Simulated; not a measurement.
# SnSe2 (layers cut from the bulk crystal): band gap by G0W0 on PBE, part 2 of 2

Aim: the quasiparticle gap of SnSe2 (layers cut from the bulk crystal), starting from PBE.

PBE, then G0W0 on it, plane waves, PAW. Known limits of the many-body steps: not at the basis limit; coarse mesh for a sheet; no spin-orbit coupling.

So far. Step 3 (Bands along the symmetry lines): The gap is indirect, with the least direct gap 0.35 eV higher.

## (4) The quasiparticle correction

G0W0 replaces the xc potential by the self-energy, built once from these orbitals. Only a window of levels is corrected, while the sums run over the empty bands that the input names. This step takes PAW set soft_1 files.

This step: G0W0 on PBE, plane waves, PAW; PAW set soft_1.

The input, input.yaml:

```yaml
crystal:
  lattice:
    - [3.8274010816, 0.0, 0.0]
    - [-1.9137005408, 3.3146265671, 0.0]
    - [0.0, 0.0, 29.6]
  atoms:
    - { symbol: Se, position: [0.3333333333, 0.6666666667, 0.4459770115] }
    - { symbol: Sn, position: [0.0, 0.0, 0.5] }
    - { symbol: Se, position: [0.6666666667, 0.3333333333, 0.5540229885] }
  periodic: [true, true, false]
kpoints:
  mp_grid: { grid: [6, 6, 1] }
hamiltonian:
  xc: pbe
  pseudopotentials: { kind: paw, paw: { folder: soft_1 } }
scf:
  occupations: { method: fixed }
  convergence: { dr2_threshold: 1.0e-10 }
gw:
  n_empty_bands: 446
  ecut_chi: 65.0
  qp_bands: [v2, c2]
  qp_kpoints: band_edges
  screening: { model: contour_deformation }
```

Launch:

```bash
$ dft run input.yaml --threads 2 --pin off --max-ram 92160MiB --backend cuda --events-out ev --progress --plain --runs-dir out --devices 1 --max-vram 13GiB
```

Numbers of over 12 decimals in the logs are rounded to 6 here.

The log of the run:

```text
GPUs: using 1 of 1 available (devices: 1).
[...]
GPU FFT provider: cuFFT
GPU libraries: cuBLAS 13.8.2, cuFFT 12.4.0, cuSOLVER 12.3.4
Crystal: 3 atoms, lattice volume = 375.518 Å³
Basis set: ecut = 420 eV, 7323 PW (Γ)
Bands: 28, of which v1, the nominal top of the filled ones, is band 23 counted from 1 (22 counted from 0)
Symmetry: 12 space group operations
[...]
k-points: 7 of 36
[...]
GPU buffer pool allocated for 145800 grid points (all kernels)
[...]
SCF iter  10: F=-16963.463552 eV  HF=-16963.463552 eV  |F-HF|=2.18e-11  |Δ(HF+E_count)|=  3.78e-10  Δρ=4.69e-8  dr2=1.95e-11  ethr=1.00e-12  ⟨swp⟩=19.3  Hψ=1323  notcnv=0
SCF 1 converged in 10 iterations: F = -16963.463552 eV  dr2 = 1.95e-11
[...]
the band table was solved once the SCF had ended and its energy, with any forces and stress, was formed, with the checks that follow a solve (1205 applications of the Hamiltonian). They found nothing against the state; the energy, forces and stress were not computed again (output.eigenvalues in the input reference)
[...]
G₀W₀ screening: q 1/7
[... further progress lines ...]
SCF converged after 10 iterations
Free energy (F): -16963.463552 eV
[...]
Internal energy: -16963.463552 eV  (E = F + TS)
E sigma→0 (E₀):  -16963.463552 eV
Fermi energy:    -5.975976 eV
[...]
--- Band table (eV; the first three rows and the last of 7) ---
  k-point 0: bands = [... 19 lower, -6.4238, -6.4238, -6.0369, -6.0369, -4.3744, -2.8492, -1.3409, -1.3409, ... 1 higher]
  k-point 1: bands = [... 19 lower, -7.2245, -7.0816, -6.9382, -5.9760, -3.7279, -2.1059, -1.0296 (-1.0296°), -0.8038, ... 1 higher]
  k-point 2: bands = [... 19 lower, -8.2326, -7.8584, -6.7298, -6.1866, -4.6739, -1.7964, -0.5931, -0.2689, ... 1 higher]
  k-point 6: bands = [... 19 lower, -9.6007, -9.2341, -6.8425, -6.8425, -4.1755, -0.7508, -0.7508, 0.6148, ... 1 higher]
  ° read free of the cell's end (the report's vacuum.weakly_bound_levels)
--- G₀W₀: contour deformation, 7 samples at zero and on the imaginary axis and 3 off it, 36 q-points, 446 empty bands' worth ---
  eigenvalues of the whole cell's RPA ε∞ on this k-mesh (on a slab, of 1 + 4πα/V) = 1.1719, 3.2982, 3.2982; static W/v taken at q = 0 is 0.508943
  bands read: the sum over 469 bands ends inside a degenerate multiplet in 1 slot, whose members it reads at an even weight; the widest, k=6: bands 469 to 470 (counted from 1) at 1/2 each
  gw.qp_kpoints: band_edges: 6 of 7 stored k-points solved, in 1 pass; an edge of the gap read off the rows below is read off those points alone
    valence top: of the k-points left out ik 5 came nearest to being solved in a further pass, in band 23 (counted from 1, as in the quasiparticle table): it holds the edge there only if its correction is more favourable than any solved in that band by at least 0.548 eV; those differ by 0.103 eV
    conduction bottom: of the k-points left out ik 5 came nearest to being solved in a further pass, in band 24 (counted from 1, as in the quasiparticle table): it holds the edge there only if its correction is more favourable than any solved in that band by at least 0.877 eV; those differ by 0.130 eV
    ik  band        ε_KS         Σx   Σc(E_QP)       V_xc       Z   E_QP_lin       E_QP  E_QP is
     0    22     -6.0369   -17.4919     1.5881   -15.5030  0.7134    -6.4438    -6.4376  root
     0    23     -6.0369   -17.4919     1.5881   -15.5030  0.7134    -6.4438    -6.4376  root
     0    24     -4.3744   -11.1390    -2.6998   -14.4211  0.7571    -3.7799    -3.7920  root
     0    25     -2.8492    -8.1772    -3.5955   -12.2945  0.7635    -2.3187    -2.3275  root
     1    22     -6.9382   -16.4274     2.1301   -13.7643  0.6947    -7.4887    -7.4712  root
     1    23     -5.9760   -17.4720     1.6025   -15.4603  0.7148    -6.3912    -6.3851  root
     1    24     -3.7279   -11.8166    -2.9814   -15.4341  0.7289    -3.0756    -3.0917  root
     1    25     -2.1059    -7.7574    -3.5829   -11.8541  0.7672    -1.5820    -1.5922  root
     2    22     -6.7298   -16.8919     2.1005   -14.2663  0.6988    -7.2708    -7.2548  root
     2    23     -6.1866   -17.3728     1.7058   -15.2336  0.7100    -6.6278    -6.6200  root
     2    24     -4.6739   -10.7062    -2.8206   -14.0779  0.7407    -4.1133    -4.1228  root
     2    25     -1.7964    -7.8907    -3.6521   -12.0712  0.7572    -1.2615    -1.2680  root
     3    22     -6.7174   -16.8685     2.0353   -14.3166  0.6979    -7.2456    -7.2340  root
     3    23     -6.3095   -17.3434     1.7659   -15.1367  0.7062    -6.7611    -6.7502  root
     3    24     -5.1929   -10.7147    -2.5910   -13.8157  0.7426    -4.6762    -4.6830  root
     3    25     -1.8836    -7.7591    -3.6728   -11.9405  0.7650    -1.3644    -1.3751  root
     4    22     -6.9029   -16.4807     1.8704   -14.1476  0.6910    -7.3765    -7.3656  root
     4    23     -6.4737   -16.9589     1.9375   -14.5188  0.7068    -6.9877    -6.9763  root
     4    24     -3.7905   -11.8618    -3.0336   -15.5357  0.7231    -3.1300    -3.1502  root
     4    25     -1.2798    -7.7992    -3.8644   -12.2181  0.7553    -0.7133    -0.7254  root
     6    22     -6.8425   -16.8285     2.0733   -14.2514  0.6929    -7.3600    -7.3463  root
     6    23     -6.8425   -16.8285     2.0733   -14.2514  0.6929    -7.3600    -7.3463  root
     6    24     -4.1755   -11.0832    -2.9602   -14.6511  0.7285    -3.5536    -3.5677  root
     6    25     -0.7508    -7.9014    -3.9056   -12.3698  0.7444    -0.1700    -0.1881  root
```

Wall time 20 s (1 × NVIDIA H100 80GB HBM3 (shared by 6 runs) with 2 threads of AMD EPYC 7R13 (Zen 3), shared host); peak memory 1.9 GiB; 26 s of CPU time.

This step gave:

* bands summed: 469
* plane waves in the screening matrix: 477
* q-points in the mesh: 36
* G0W0 gap on the mesh: 1.702 eV
* k of the valence top: 0, 0.1667, 0
* k of the conduction bottom: 0, -0.5, 0
* starting gap on the mesh: 0.7831 eV
* Z at the valence top: 0.7148
* Z at the conduction bottom: 0.7426
* least direct G0W0 gap on the computed points: 2.067 eV

The gap on the mesh goes from 0.78 eV to 1.70 eV, a correction of +0.92 eV. Between the two edge states, bare exchange in place of the xc potential would open the gap by 5.11 eV, and correlation takes back 4.19 eV.

Limits: finite bands, cutoff and mesh; coarse mesh for a sheet; no spin-orbit coupling. v1 is the top filled band, c1 the lowest empty one. The levels before and after the correction (eV, zero at the valence-band top of each column):

```
           conduction bottom  valence top
Kohn-Sham               0.78         0.00
     G0W0               1.70         0.00
```

```
                    level  occupation  energy (eV)
Kohn-Sham  (0 0.167 0) v2           2       -0.962
Kohn-Sham  (0 0.167 0) v1           2        0.000
Kohn-Sham  (0 0.167 0) c1           0        2.248
Kohn-Sham  (0 0.167 0) c2           0        3.870
Kohn-Sham   (0 -0.5 0) v2           2       -0.741
Kohn-Sham   (0 -0.5 0) v1           2       -0.334
Kohn-Sham   (0 -0.5 0) c1           0        0.783
Kohn-Sham   (0 -0.5 0) c2           0        4.092
     G0W0  (0 0.167 0) v2           2       -1.086
     G0W0  (0 0.167 0) v1           2        0.000
     G0W0  (0 0.167 0) c1           0        3.293
     G0W0  (0 0.167 0) c2           0        4.793
     G0W0   (0 -0.5 0) v2           2       -0.849
     G0W0   (0 -0.5 0) v1           2       -0.365
     G0W0   (0 -0.5 0) c1           0        1.702
     G0W0   (0 -0.5 0) c2           0        5.010
```

The parts of the quasiparticle energy at the two band edges (eV; QP = start + Σx + Σc − Vxc):

```
 run               edge  start      Σx     Σc     Vxc     Z     QP
G0W0        valence top  -5.98  -17.47   1.60  -15.46  0.71  -6.39
G0W0  conduction bottom  -5.19  -10.71  -2.59  -13.82  0.74  -4.68
```

The mesh misses an edge: the PBE gap is 0.78 eV on it and 0.77 eV over path and its own mesh together. Taking the shift of +0.92 eV as rigid gives 1.69 eV for the zone.

## (5) Spin-orbit coupling

The many-body steps leave out spin-orbit coupling, so its effect is taken from a two-component run, with twice the bands.

This step: DFT, PBE with spin-orbit coupling, plane waves, PAW; PAW set soft_1.

The input, input.yaml:

```yaml
crystal:
  lattice:
    - [3.8274010816, 0.0, 0.0]
    - [-1.9137005408, 3.3146265671, 0.0]
    - [0.0, 0.0, 29.6]
  atoms:
    - { symbol: Se, position: [0.3333333333, 0.6666666667, 0.4459770115] }
    - { symbol: Sn, position: [0.0, 0.0, 0.5] }
    - { symbol: Se, position: [0.6666666667, 0.3333333333, 0.5540229885] }
  periodic: [true, true, false]
kpoints:
  mp_grid: { grid: [6, 6, 1] }
  band_path:
    path:
      - [0.0, 0.0, 0.0]
      - [0.5, 0.0, 0.0]
      - [0.3333333333, 0.3333333333, 0.0]
      - [0.1, 0.0, 0.0]
    npoints: 1
hamiltonian:
  xc: pbe
  pseudopotentials: { kind: paw_fr, paw: { folder: soft_1 } }
scf:
  occupations: { method: fermi_dirac, width: 0.02 }
  n_extra_bands: 10
magnetization:
  noncollinear: true
  spin_orbit: true
output:
  eigenvalues: true
  forces: true
  stress: true
  write_density: true
  write_potential: true
  elf: true
  volumetric_format: npy
```

The log of the run:

```text
[...]
GPUs: using 1 of 1 available (devices: 1).
[...]
non-collinear run that drives no moment, with spin-orbit: no starting moment large enough to seed its density (crystal.atoms[].spin), no starting occupations that ask for one, no magnetisation constraint and no magnetic field, so the semilocal B_xc is pinned to zero
[...]
GPU FFT provider: cuFFT
GPU libraries: cuBLAS 13.8.2, cuFFT 12.4.0, cuSOLVER 12.3.4
Crystal: 3 atoms, lattice volume = 375.518 Å³
Basis set: ecut = 420 eV, 7323 PW (Γ), exchange–correlation on 54×54×400 points (8 copies of the dense FFT grid, shifted against one another)
Bands: 56, of which v1, the nominal top of the filled ones, is band 46 counted from 1 (45 counted from 0)
Symmetry: 12 space group operations + 12 with time reversal
[...]
k-points: 7 of 36
Projection manifold: j_resolved (fully-relativistic pseudo-atomic orbitals)
[...]
GPU buffer pool allocated for 145800 grid points (all kernels)
[...]
SCF iter   1: F=—  HF=-16966.210601 eV  |F-HF|=—  |Δ(HF+E_count)|=         —  Δρ=1.36e-2  dr2=1.03e0  dr2_m=0.00e0 (ungated)  ethr=2.26e-3  |M|=0.00e0 ∫|m|=0.00e0 μB  |m|>n=0.0e0 m-floor=0.0e0 τ_xc=0.0e0  β_m=0.30  ⟨swp⟩=1.3  Hψ=1574  notcnv=0
[...]
spin=Noncollinear: Resta preconditioning applied to the charge; magnetization (m_x, m_y, m_z) channels mix plain (no charge-response kernel on spin).
SCF iter   2: F=—  HF=-16965.979362 eV  |F-HF|=—  |Δ(HF+E_count)|=   2.31e-1  Δρ=8.32e-3  dr2=2.77e-1  dr2_m=0.00e0 (ungated)  ethr=2.24e-3  |M|=0.00e0 ∫|m|=0.00e0 μB  |m|>n=0.0e0 m-floor=0.0e0 τ_xc=0.0e0  β_m=0.44  ⟨swp⟩=3.1  Hψ=265  notcnv=0
[...]
SCF iter   8: F=-16965.936549 eV  HF=-16965.936549 eV  |F-HF|=1.01e-8  |Δ(HF+E_count)|=   6.96e-7  Δρ=1.47e-6  dr2=6.43e-9  dr2_m=0.00e0 (ungated)  ethr=2.17e-10  |M|=0.00e0 ∫|m|=0.00e0 μB  |m|>n=0.0e0 m-floor=0.0e0 τ_xc=0.0e0  ⟨swp⟩=26.1  Hψ=2115  notcnv=0
SCF 1 converged in 8 iterations: F = -16965.936549 eV  dr2 = 6.43e-9
[...]
SCF converged after 8 iterations
Magnetization: |M| = 0.0000 μB,  M = (+0.0000, +0.0000, +0.0000) μB
Absolute magnetization: 0.0000 μB (∫|m|)
  site 0: m = (+0.0000, +0.0000, +0.0000) μB, |m| = 0.0000 μB  (R = 1.13 Å)
  site 1: m = (+0.0000, +0.0000, +0.0000) μB, |m| = 0.0000 μB  (R = 1.13 Å)
  site 2: m = (+0.0000, +0.0000, +0.0000) μB, |m| = 0.0000 μB  (R = 1.13 Å)
Free energy (F): -16965.936549 eV
[...]
Internal energy: -16965.936549 eV  (E = F + TS)
E sigma→0 (E₀):  -16965.936549 eV
Fermi energy:    -5.546234 eV
[...]
--- Forces (eV/Å), atoms counted from 1 ---
  atom   1  Se    -0.00000000     0.00000000    -0.08159934
  atom   2  Sn    -0.00000000    -0.00000000     0.00000000
  atom   3  Se     0.00000000    -0.00000000     0.08159934
  max |Σ_I F_I| component: 2.10e-30 eV/Å
--- 2D stress c σ (N/m, compression-positive) ---
        1.040640       0.000000       0.000000
       -0.000000       1.040640       0.000000
        0.000000       0.000000       0.000000
  P = ½ c Tr σ = 1.0406 N/m
--- Band table (eV; the first three rows and the last of 7) ---
  k-point 0: bands = [... 42 lower, -6.1818, -6.1818, -5.9002, -5.9002, -4.3578, -4.3578, -2.8893, -2.8893, ... 6 higher]
  k-point 1: bands = [... 42 lower, -6.9042, -6.9042, -5.9638, -5.9638, -3.7223, -3.7223, -2.1416, -2.1416, ... 6 higher]
  k-point 2: bands = [... 42 lower, -6.7527, -6.7527, -6.1646, -6.1646, -4.6628, -4.6628, -1.8157, -1.8157, ... 6 higher]
  k-point 6: bands = [... 42 lower, -6.8763, -6.8763, -6.8044, -6.8044, -4.1690, -4.1690, -0.8467, -0.8467, ... 6 higher]
  ° read free of the cell's end (the report's vacuum.weakly_bound_levels)
```

The job ended after 9.8 s (1 × NVIDIA H100 80GB HBM3 (shared by 6 runs) with 2 threads; peak memory 1.2 GiB).

This step gave:

```
gap                             : 0.7255 eV
valence top at                  : Γ
conduction bottom at            : M
least direct gap                : 1.104 eV
cell height                     : 29.60 Å
thickness between outer atoms   : 3.198 Å
ionisation potential (top face) : 5.900 eV
electron affinity (top face)    : 5.175 eV
```

The gap stands −0.05 eV against PBE.

With spin-orbit coupling the PBE gap goes from 0.772 eV to 0.726 eV, a change of −0.046 eV, read at the same corners and edge points and on the mesh. Added to the G0W0 gap, 1.690 eV (1.702 eV on the mesh, less 0.012 eV for edges off it), it gives 1.644 eV.

## (6) Results

| Property | Result |
| --- | --- |
| PBE gap | 0.77 eV, indirect |
| G0W0 gap on the mesh | 1.70 eV, from k = (0.000, 0.167, 0.000) to k = (0.000, -0.500, 0.000) |
| G0W0 gap over the zone (rigid shift) | 1.69 eV |
| with the spin-orbit change | 1.64 eV |
| GW settings | 6×6×1 mesh, 446 empty bands, screening to 65 eV, PAW set soft_1 files |
| known limits | not at the basis limit; coarse mesh for a sheet |

G0W0 changes the gap by +0.92 eV, from 0.78 eV to 1.70 eV on the mesh: the valence edge shifts by −0.41 eV and the conduction edge by +0.51 eV on the run's own scale; in a sheet such absolute shifts are far from their band limit. Z is 0.71 and 0.74 at the edges, as usual for well-defined quasiparticles. The GW step took 20 s, about 3.6 times the 5.6 s of the PBE step. The run is at finite bands, cutoff and mesh; with a second rung (207 bands and 36 eV gave 1.68 eV, 469 bands and 65 eV 1.70 eV), a line in one over the bands estimates the limit at 1.72 eV on this mesh. The mesh in the plane is coarse for a sheet; gap and any exciton binding can still move on denser ones.

[Paths, hosts, dates, memory and timing lines, banners, echoed tables and standing remarks are left out of the program output.]

[Logs are printed without paths, hosts, clocks, repeated set-up lines and the standing remarks that a program may print on its own settings, such as how far it seeks lower states.]

[Runs of the session that timed out or met a known fault of the program may be left out.]

[Cells called generated may have been cut or substituted from an entry of the Crystallography Open Database or the Materials Project.]

[Hosts, paths, dates, database ids (printed as entryN), source tags and the programs' standing remarks are cut or masked in the printed files.]
